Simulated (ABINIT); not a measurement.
# Ta (Im-3m): phonons and their coupling to the electrons, part 2 of 2

Wanted: the coupling constant λ of Ta (Im-3m) at ambient pressure.

ABINIT 10.8.3; DFT PBE, scalar-relativistic, plane waves, PseudoDojo norm-conserving pseudopotentials.

So far, electron-phonon coupling constant: step 10 (coupling on the Fermi surface) 0.827. Also logarithmic mean frequency weighted by the coupling (K): step 10 150. The relaxed cell has a = 3.320 Å (conventional setting).

## 11. Electron-phonon sums (continued)

Couplings of single modes at the solved wavevectors; frequencies and widths converted from Hartree. Mode couplings:

```
  q (fractions)  mode  frequency (cm⁻¹)  lambda  linewidth (GHz)
       0.25 0 0     1              58.6  0.3902            20.93
       0.25 0 0     2              75.4  0.1913            17.01
       0.25 0 0     3             111.4  0.2965            57.52
        0.5 0 0     1              87.3  0.2836            33.81
        0.5 0 0     2             136.5  0.5374            156.5
        0.5 0 0     3             140.9   0.117             36.3
    0.25 0.25 0     1              90.2  0.3256             41.4
    0.25 0.25 0     2             101.9    0.37            60.04
    0.25 0.25 0     3             145.1  0.2024             66.6
 0.25 0.25 0.25     1             118.9  0.5207            115.1
 0.25 0.25 0.25     2             118.9  0.5207            115.1
 0.25 0.25 0.25     3             118.9  0.5207            115.1
-0.25 0.25 0.25     1             104.3  0.3489            59.36
-0.25 0.25 0.25     2             104.3  0.3489            59.36
-0.25 0.25 0.25     3             139.5   0.263            80.01
   0.5 0.5 0.25     1             113.3  0.4481            89.95
   0.5 0.5 0.25     2               140  0.2911            89.16
   0.5 0.5 0.25     3             152.3  0.0804            29.13
    0.5 0.5 0.5     1             163.4  0.0752            31.36
    0.5 0.5 0.5     2             163.4  0.0752            31.36
    0.5 0.5 0.5     3             163.4  0.0752            31.36
```

ω_log is not in the output file: it is worked out here from the mode couplings with the weights of the stars. The run also writes an interpolated α²F; it is smeared by 3 meV, which distorts soft spectra, and is not used here.

λ sums to 0.89 on the q mesh, where the acoustic modes at Γ count as zero, against 0.83 by tetrahedra; the strongest single coupling, 0.54, is that of mode 2 at q = (0.5 0 0).

## 12. Electron-phonon sums

The same sum with Gaussians of 0.27 eV shows how far λ hangs on the way of summing.

eph.abi

```
# electron-phonon driver
optdriver 7
eph_task 1
getwfk_filepath "nscfo_WFK"
getddb_filepath "all_DDB"
getdvdb_filepath "all_DVDB"
ddb_ngqpt 4 4 4
eph_intmeth 1
eph_fsmear 0.01
eph_fsewin 0.15
symdynmat 0
dipdip 0
dipquad 0
quadquad 0
ph_ngqpt 12 12 12
ph_nqshift 1
ph_qshift 0.0 0.0 0.0
ph_intmeth 1
ph_smear 3.0 meV
ph_ndivsm 8
ph_nqpath 6
ph_qpath 
    0.0 0.0 0.0
    0.5 -0.5 0.5
    0.0 0.0 0.5
    0.0 0.0 0.0
    0.25 0.25 0.25
    0.5 -0.5 0.5
prtphdos 0

# basis, mesh and filling
ecut 25.0
ngkpt 36 36 36
nshiftk 1
shiftk 0.0 0.0 0.0
istwfk *1
occopt 7
tsmear 0.01
nband 12
nstep 100
diemac 1000000.0
prtebands 0
prtgsr 0

# cell and atoms
acell 3*1.0 Angstrom
rprim 
    -1.659815452 1.659815452 1.659815452
    1.659815452 -1.659815452 1.659815452
    1.659815452 1.659815452 -1.659815452
ntypat 1
znucl 73
natom 1
typat 1
xred 
    0.0 0.0 0.0
pp_dirpath "./pseudo"
pseudos "Ta.upf"
```

Run with:

```sh
> OMP_NUM_THREADS=1 mpirun -n 4 abinit eph.abi > eph.log
```

The job ended after 19 min (4 MPI ranks of AMD EPYC 9R14 (Zen 4), shared host).

This step gave:

- electron-phonon coupling constant: 0.9158
- logarithmic mean frequency weighted by the coupling: 151.4 K

Couplings of single modes at the solved wavevectors; frequencies and widths converted from Hartree. Mode couplings:

```
  q (fractions)  mode  frequency (cm⁻¹)  lambda  linewidth (GHz)
       0.25 0 0     1              58.6  0.4034            21.64
       0.25 0 0     2              75.4  0.2084            18.53
       0.25 0 0     3             111.4  0.2774             53.8
        0.5 0 0     1              87.3  0.3613            43.07
        0.5 0 0     2             136.5  0.5457            158.9
        0.5 0 0     3             140.9   0.126            39.08
    0.25 0.25 0     1              90.2  0.3713            47.21
    0.25 0.25 0     2             101.9  0.3818            61.95
    0.25 0.25 0     3             145.1  0.2238            73.62
 0.25 0.25 0.25     1             118.9  0.4696            103.8
 0.25 0.25 0.25     2             118.9  0.4696            103.8
 0.25 0.25 0.25     3             118.9  0.4696            103.8
-0.25 0.25 0.25     1             104.3  0.3185            54.19
-0.25 0.25 0.25     2             104.3  0.3185            54.19
-0.25 0.25 0.25     3             139.5  0.2479            75.41
   0.5 0.5 0.25     1             113.3  0.3986            80.02
   0.5 0.5 0.25     2               140  0.3273            100.3
   0.5 0.5 0.25     3             152.3  0.0905            32.79
    0.5 0.5 0.5     1             163.4  0.1249            52.13
    0.5 0.5 0.5     2             163.4  0.1249            52.13
    0.5 0.5 0.5     3             163.4  0.1249            52.13
```

ω_log is not in the output file: it is worked out here from the mode couplings with the weights of the stars. The run also writes an interpolated α²F; it is smeared by 3 meV, which distorts soft spectra, and is not used here.

λ sums to 0.92 on the q mesh, where the acoustic modes at Γ count as zero, against 0.83 by tetrahedra; the strongest single coupling, 0.55, is that of mode 2 at q = (0.5 0 0).

## 13. The ways of summing compared

On a dense enough mesh, tetrahedra and narrow Gaussians give the same coupling.

λ by way of summing:

```
Fermi-surface sums  lambda (q mesh)  ω_log (K)  CPU time (s)
        tetrahedra           0.8272      149.6          1756
 Gaussian 0.005 Ha           0.8854      151.8          4583
  Gaussian 0.01 Ha           0.9158      151.4          4647
```

On the q mesh λ spans 0.83 to 0.92, so the totals agree within 11 %; the q mesh is not tested by this.

## 14. Transition temperature

The McMillan formula in Allen and Dynes' form turns λ and ω_log into an estimate; the Coulomb term μ* isn't computed, so a range is typed.

From lambda and omega_log of the tetrahedron sum on the q mesh; mu* is typed. Tc by μ*:

```
 mu*  Tc (K)
 0.1    7.49
0.13    6.12
0.16    4.85
```

With λ = 0.83 (the sum on the mesh) the estimate falls from 7.5 to 4.8 K over the range of μ*; Tc hangs exponentially on λ, whose q mesh was not tested.

## 15. Outcome

```json
{
  "space group after relaxation": "Im-3m",
  "volume per atom": "18.3 Å³",
  "q mesh": "4×4×4",
  "lowest mode on the q mesh (acoustic ones at the zone centre apart)": "58.6 cm⁻¹",
  "zero-point energy per atom": "20.7 meV",
  "heat capacity at 300 K": "24.3 J/(mol atoms K)",
  "vibrational entropy at 300 K": "42.1 J/(mol atoms K)",
  "electron-phonon coupling constant": "0.827",
  "logarithmic mean frequency weighted by the coupling": "149.6 K",
  "density of states at the Fermi level": "1.34 states/eV/cell",
  "imaginary modes on the q mesh": "none"
}
```

The electron-phonon coupling of Ta (Im-3m) is intermediate, λ = 0.83 with ω_log = 150 K, which gives an estimated Tc of 6.1 K at μ* = 0.13; the meshes were not tested. Ta (Im-3m) is dynamically stable on the 4×4×4 mesh; its spectrum reaches 163 cm⁻¹. The base run prints -0.57 GPa, mostly the error of a finite basis; the relaxation, with a smoothed and higher cutoff, had brought the cell to rest. These are harmonic frequencies at zero temperature: anharmonic shifts and linewidths and thermal expansion are left out. Spin-orbit coupling is left out, which can matter for the heavy elements here. In a metal the frequencies hang on the k mesh and the smearing, most of all near Kohn anomalies.

[Host names and launcher messages were left out of these logs when they were recorded.]

[Logs are printed without paths, hosts, clocks, repeated set-up lines and the standing remarks that a program may print on its own settings, such as how far it seeks lower states.]

[Hosts, paths, dates, database ids (printed as entryN), source tags and the programs' standing remarks are cut or masked in the printed files.]
